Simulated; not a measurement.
# Ga_N in GaN (F-43m), charge +2, part 2 of 2

One charge state (+2) of a antisite in GaN (F-43m), run in a cell of 54 host atoms with 1 N taken out and 1 Ga put in.

Plane-wave PAW DFT, r2SCAN; relaxation and single points of a defect supercell at fixed charge in a uniform background.

So far: The structure; Geometry, r2SCAN.

### Step 3. Single point

Level of this step: plane-wave PAW DFT, r2SCAN; single point of a charged defect supercell on the structure relaxed with r2SCAN; PAW set soft_1.

This run also reports how far each state near the gap is spread.

Contents of qp2.point/input.yaml:

```yaml
crystal:
  checkpoint: "../qp2.relax.run"
  host: checkpoint
total_charge: 2
basis:
  ecutwfc: 500
  xc_grid: 2
hamiltonian:
  xc: r2scan
  pseudopotentials: { kind: paw, paw: { folder: soft_1 } }
kpoints:
  mp_grid: { grid: [2, 2, 2], shift: [0.5, 0.5, 0.5] }
scf:
  occupations: { method: fermi_dirac, width: 0.01 }
  max_iter: 60
output:
  forces: true
  eigenvalues: true
  charged_corrections:
    epsilon: 6.0
    static_epsilon: 10.56
    defect_position: [0.416667, 0.416667, 0.416667]
  eigenstates: { localisation: true }
  populations: true
  band_densities: [{ bands: [v1, v1] }, { bands: [c1, c1] }]
  write_density: true
  write_potential: true
  volumetric_format: npy
checkpoint:
  read: "../qp2.relax.run"
  write: "../qp2.point.run"
  compress: false
  write_wavefunctions: false
  write_every: 100000
```

The run is started by

```bash
dft run input.yaml --threads 4 --pin off --max-ram 15073MiB --backend cpu --events-out ev --progress --plain --runs-dir out
```

Numbers of over 12 decimals in the logs are rounded to 6 here.

What it wrote:

```text
[...]
crystal.checkpoint: the structure is that of <dir>, a `relax` run, at its step 6: its result, under r2scan at a charge of 2 e; 54 atoms read, 0 with a starting moment; crystal.structure_sha256 for this input is
[...]
Crystal: 54 atoms, lattice volume = 614.353 Å³
Basis set: ecut = 500 eV, 15593 PW (Γ), exchange–correlation on 144×144×144 points (8 copies of the dense FFT grid, shifted against one another)
Bands: 300, of which v1, the nominal top of the filled ones, is band 246 counted from 1 (245 counted from 0)
Symmetry: 1 space group operations
[...]
k-points: 4 of 8 (time reversal used)
[...]
Stability of the state it starts from, as read at its close in the unpolarized treatment: not read negative (Ritz values of 1 − χ₀K, real part plus size of imaginary part, from 1.0 to 1.2, by its mixing steps under no symmetry)
[...]
SCF iter   2: F=-116182.370832 eV  HF=-116182.370832 eV  |F-HF|=9.02e-10  |Δ(HF+E_count)|=  5.68e-10  Δρ=1.01e-6  dr2=5.41e-9  dr2_τ=1.13e-10  ethr=3.50e-12  ⟨swp⟩=6.0  Hψ=6110  notcnv=0
SCF 1 converged in 2 iterations: F = -116182.370832 eV  dr2 = 5.41e-9
[...]
SCF converged after 2 iterations
Free energy (F): -116182.370832 eV
[...]
Internal energy: -116182.370598 eV  (E = F + TS)
E sigma→0 (E₀):  -116182.370715 eV
Entropy (-TS):   -0.000234 eV (-0.004 meV/atom)
Fermi energy:    11.104129 eV
[...]
--- Forces (eV/Å), atoms counted from 1 ---
  atom   1  Ga    -0.00026611    -0.00013309     0.00080647
  atom   2  N     -0.00121467    -0.00315542    -0.00460612
  [... 7 atoms left out ...]
  atom  10  N      0.00415334     0.00164197    -0.00016918
  [... 15 atoms left out ...]
  atom  26  N      0.00000282     0.00085122     0.00111154
  atom  27  Ga     0.00297770     0.00612425     0.00135060
  atom  28  Ga    -0.00599364    -0.00933915     0.00168193
  atom  29  Ga    -0.00181305     0.00757515     0.00437907
  atom  30  N     -0.00206308    -0.00113219     0.00047819
  [... 2 atoms left out ...]
  atom  33  Ga     0.00154725    -0.00041367    -0.00218232
  atom  34  N     -0.00441945     0.00566813    -0.00592267
  [... 10 atoms left out ...]
  atom  45  Ga     0.00581158     0.00817077    -0.00333977
  atom  46  N      0.00364807    -0.00025679    -0.00368985
  [... 8 atoms left out ...]
  max |Σ_I F_I| component: 1.37e-3 eV/Å
--- Charged-cell corrections in eV (Makov–Payne, q = +2.000 e, ε = 6.000 of the electrons, 10.560 with the ions) ---
[...]
E_corr1          = +1.630788  (monopole, q²α_M/2εL)
  F Makov-Payne    = n/a  (the rows are of the electrons' constant alone; dft place-levels tells what screens the charge)
[...]
--- Band table (eV) ---
[...]
[... further k-points left out ...]
--- Löwdin populations: 54 sites ---
  site symbol       q [e]
     0     Ga     12.1335
     1      N      5.7865
  [... 7 atoms left out ...]
     9      N      5.7610
  [... 15 atoms left out ...]
    25      N      5.7611
    26     Ga     12.2686
    27     Ga     12.9215
    28     Ga     12.2846
    29      N      5.7627
  [... 2 atoms left out ...]
    32     Ga     12.2846
    33      N      5.7628
  [... 10 atoms left out ...]
    44     Ga     12.2842
    45      N      5.7627
  [... 8 atoms left out ...]
  spilling = 0.001615 (of n_electrons = 492.000000)
--- Band densities, each state counted as filled ---
  window                                       electrons  max residual (eV)  cut levels
  bands: [v1, v1]                               2.000000             3.1e-9           0
  bands: [c1, c1]                               2.000000             3.6e-5           0
```

Wall time 63 s (4 threads of Arm Neoverse V1, shared host); peak memory 4.3 GiB.

From eigenstates.tsv, first k-point; energies on the run's zero. The participation number counts the atoms that a state is spread over, of 54; bands count from 0.

```
spin  band  energy (eV)  occupation  participation  largest share on  share
both   240        8.889        2.00           28.1               N54   0.08
both   241        9.032        2.00           33.2               N42   0.05
both   242        9.032        2.00           33.1               N50   0.05
both   243        9.492        2.00           26.8                N6   0.06
both   244        9.492        2.00           26.8               N52   0.06
both   245       11.047        1.99            7.1              Ga28   0.30
both   246       11.428        0.00            7.1              Ga28   0.30
both   247       11.431        0.00            7.1              Ga28   0.30
both   248       12.536        0.00           51.7              Ga27   0.03
both   249       13.889        0.00           30.3              Ga27   0.11
both   250       14.048        0.00           30.5              Ga29   0.09
```

Under r2SCAN at the first k-point of a 2×2×2 shifted mesh, the highest filled state is spread over 7 of 54 atoms, and the lowest empty one, 0.38 eV above it, is spread over 7 of 54 atoms.

Valence electrons by atom (Löwdin), nearest atoms first, with the excess over far atoms of the same element, which can also hold differences between inequivalent host sites (the log counts sites from 0):

```
atom  distance from the centre (Å)  electrons  excess
Ga28                          0.00     12.922   0.781
Ga33                          2.30     12.285   0.144
Ga45                          2.31     12.284   0.143
Ga29                          2.31     12.285   0.144
Ga27                          2.33     12.269   0.128
 N46                          3.22      5.763  -0.025
 N34                          3.22      5.763  -0.025
 N30                          3.22      5.763  -0.025
```

Smooth density of the highest filled band in the ac plane at fractional y = 0.417, through the centre, with atoms of N and Ga within 0.45 Å of it.

Values in units of 1e-2 Å⁻³, 13 rows by 16 columns, each cell a mean:
```
0.3 0.0 0.0 0.0 0.2 0.5 0.8 0.7 0.2 0.0 0.0 0.0 0.2 0.7 1.1 0.8
0.7 0.1 0.0 0.0 0.1 0.5 1.2 0.6 0.2 0.0 0.0 0.1 0.0 0.2 0.6 1.0
1.3 0.8 0.6 0.1 0.1 0.7 3.5 2.5 0.3 0.0 0.1 0.3 0.4 0.0 0.1 0.4
0.1 3.3 2.9 0.1 0.3 0.7 6.3 2.9 0.2 0.0 0.1 0.4 0.5 0.2 0.0 0.0
0.0 0.3 0.3 0.5 2.5 2.4 0.9 0.9 0.2 0.0 0.0 0.1 0.1 0.0 0.0 0.0
0.0 0.1 0.1 1.1 4.4 7.1 4.8 1.4 0.3 0.1 0.1 0.0 0.1 0.1 0.1 0.1
0.6 1.3 0.3 0.9 3.7 5.1 4.6 3.8 2.0 0.4 0.6 1.0 1.1 0.5 0.3 0.5
3.0 4.9 3.7 0.5 3.4 4.6 9.2 5.8 5.2 2.8 0.6 6.3 4.6 2.3 0.7 0.8
0.6 0.5 1.2 0.3 2.2 5.5 4.9 4.1 6.6 6.3 2.0 0.7 1.2 0.5 0.6 0.5
0.2 0.1 0.0 0.1 0.4 1.6 2.7 2.9 3.4 3.6 2.0 0.3 0.1 0.1 0.1 0.2
0.0 0.0 0.0 0.0 0.1 0.6 1.2 0.4 0.5 0.5 0.2 0.8 0.4 0.1 0.0 0.0
0.1 0.2 0.1 0.0 0.1 0.6 5.4 3.2 0.2 0.0 0.3 4.0 2.3 0.1 0.0 0.0
0.1 0.1 0.1 0.0 0.2 0.5 2.8 1.7 0.1 0.0 0.0 0.2 0.9 0.9 0.5 0.2
```
Columns run along a (9.5 Å), rows up along c (9.5 Å). Atoms in or near the plane, at fractional coordinates: N at (0.08, 0.08), N at (0.08, 0.42), N at (0.08, 0.75), N at (0.42, 0.08), Ga at (0.42, 0.42), N at (0.42, 0.75), N at (0.75, 0.08), N at (0.75, 0.42), N at (0.75, 0.75).

Smooth density of the lowest empty band in the ac plane at fractional y = 0.417, through the centre, with atoms of N and Ga within 0.45 Å of it.

Ten steps, logarithmic in the rise over the least value, from '_' (0.00 Å⁻³) to '@' (0.17 Å⁻³), each cell a mean:
```
______________..::--==++++==::__________..--==--::____
..____________..::----==----::..__________........__..
--::____________::--====--::..____________________..--
++++::__________..==****==::..____________________::==
**##==....____....--##%%**==::______......________::==
==******--..____::++##%%**==::______..::....________::
__::##@@**::__....==##@@##--__________..::::..________
__::++**++::::--==::--**##++::__________......________
____..::::__--++****==::----::________________________
__________..==**######**==::..________________________
__....__..--==**##%%%%%%**++--..__..____....____....__
..--==::..--++**######%%%%##++--..::--..::::::..::----
**==##**::--++####****##%%%%##++::--****==++==--::==++
%%%%@@@@**::++##%%##%%@@%%%%%%##==::**@@%%%%**==--==++
**##**%%##--++##@@@@%%@@##**%%##**--==##%%**##++==--==
====--==++----##%%@@@@%%****######++::--++==--==------
::::..__::::::++##%%@@%%%%######**++--....::....::::::
....______..__::==**######****++++==--..____________..
__________........::--==++++==--::....________________
______________..::==++==::::::::....--==--..__________
..::::..________..++%%@@**--______::**##**::__________
..::::::________..--**@@@@++::____::++%%##--..________
__..::::..____..::==##@@**==::..____::--++%%**--..____
____......____..::==**####==____________--****==::____
```
Columns run along a (9.5 Å), rows up along c (9.5 Å). Atoms in or near the plane, at fractional coordinates: N at (0.08, 0.08), N at (0.08, 0.42), N at (0.08, 0.75), N at (0.42, 0.08), Ga at (0.42, 0.42), N at (0.42, 0.75), N at (0.75, 0.08), N at (0.75, 0.42), N at (0.75, 0.75).

Valence density in the ac plane at fractional y = 0.417, through the centre, with atoms of N and Ga within 0.45 Å of it. It is the smooth field of the valence electrons, not physical close to the nuclei.

Values in e/Å³, 13 rows by 16 columns, each cell a mean:
```
 1  0  0  0  1  1  0  0  0  0  1  0  0  0  0  1
 1  0  0  0  0  1  1  0  0  0  0  1  0  0  0  0
 2  2  1  0  0  1  3  1  0  0  1  2  2  0  0  0
 1  3  2  1  0  1  2  3  1  0  1  2  3  1  0  0
 1  1  1  0  0  0  0  1  0  1  1  1  1  1  0  1
 1  0  0  0  0  0  0  0  0  0  0  0  0  0  0  0
 2  1  0  0  0  1  4  1  0  0  1  2  1  0  0  0
 2  3  2  0  0  1 22 12  0  0  0  2  3  1  0  0
 1  1  1  1  0  0  1  2  1  0  0  1  1  1  1  1
 1  0  0  0  0  0  0  0  0  0  0  1  0  0  0  1
 1  1  0  0  0  1  1  0  0  0  0  1  0  0  0  0
 2  3  1  0  0  1  3  2  0  0  1  2  3  1  0  0
 1  2  2  1  1  1  2  2  1  0  1  1  2  1  1  1
```
Columns run along a (9.5 Å), rows up along c (9.5 Å). Atoms in or near the plane, at fractional coordinates: N at (0.08, 0.08), N at (0.08, 0.42), N at (0.08, 0.75), N at (0.42, 0.08), Ga at (0.42, 0.42), N at (0.42, 0.75), N at (0.75, 0.08), N at (0.75, 0.42), N at (0.75, 0.75).

From the caveats of place-levels on the r2SCAN run of this state at a 2×2×2 shifted mesh, each cut to its opening words:

- charge +2: it parts from the run that its charge is read beside by 2 carriers, of which the mean alone is read, by its potential at epsilon 6, taken for that of held ions [...]
- charge +2: its alignment with the host at atomic sites is doubtful: the mean over the far sites moves by -0.2468 eV from their farther parts to their nearer, more than [...]

### Step 4. What came out

```
charge                                                                 : +2
total moment                                                           : none, the run has no spin polarisation
energy over the lowest state of this charge, uncorrected               : 0.05 eV
energy gained in the first finished relaxation of this state as set up : 7.04 eV, from the randomly displaced start
largest displacement from the ideal sites                              : 0.38 Å
neighbours of Ga28                                                     : Ga 2.31, Ga 2.31, Ga 2.31, Ga 2.32, N 3.22, N 3.22, N 3.22, N 3.22, N 3.22, N 3.22, N 3.22, N 3.22, N 3.22, N 3.23 Å
correction by place-levels, image charge and alignment (r2SCAN)        : 1.19 eV
move of Ga28 off its site                                              : 0.00 Å
highest filled state at the first k-point                              : spread over 7 of 54 atoms
lowest empty state at the first k-point                                : 0.38 eV above it, spread over 7 of 54 atoms
```

What this shows: At charge +2 the cell relaxes by 7.04 eV from its start (a figure that depends in part on that start) in its first finished relaxation; after the last one (r2SCAN) atoms stand up to 0.38 Å from the ideal sites; at the first k-point the highest filled state is spread over 7 of 54 atoms and the lowest empty one lies 0.38 eV above it. place-levels (r2SCAN) holds charge +2 at 2 μB (lowest) and 0 μB (0.03 eV over the lowest), and puts (+2/+1) at 0.84 eV above the valence top, with a gap of 2.17 eV. Another run of this charge, with another spin or start, lies 0.05 eV lower under r2SCAN at a 2×2×2 shifted mesh, a margin that sampling or further relaxation can turn. The energy fell by 7.039 eV from the randomly displaced start; against the sites as typed, Ga27 ends farthest off, by 0.38 Å, once the mean shift is taken out. What this leaves open: r2SCAN makes the gap too small and tends to spread out bound carriers.

[Logs are printed without paths, hosts, clocks, repeated set-up lines and the standing remarks that a program may print on its own settings, such as how far it seeks lower states.]

[Hosts, paths, dates, database ids (printed as entryN), source tags and the programs' standing remarks are cut or masked in the printed files.]

[A defect's name tells the site on which it was built; relaxed atoms can leave that site.]

[For some hosts the program warned that the k-mesh of the response run may be too coarse for force constants and the static dielectric constant; such warnings are not shown here.]
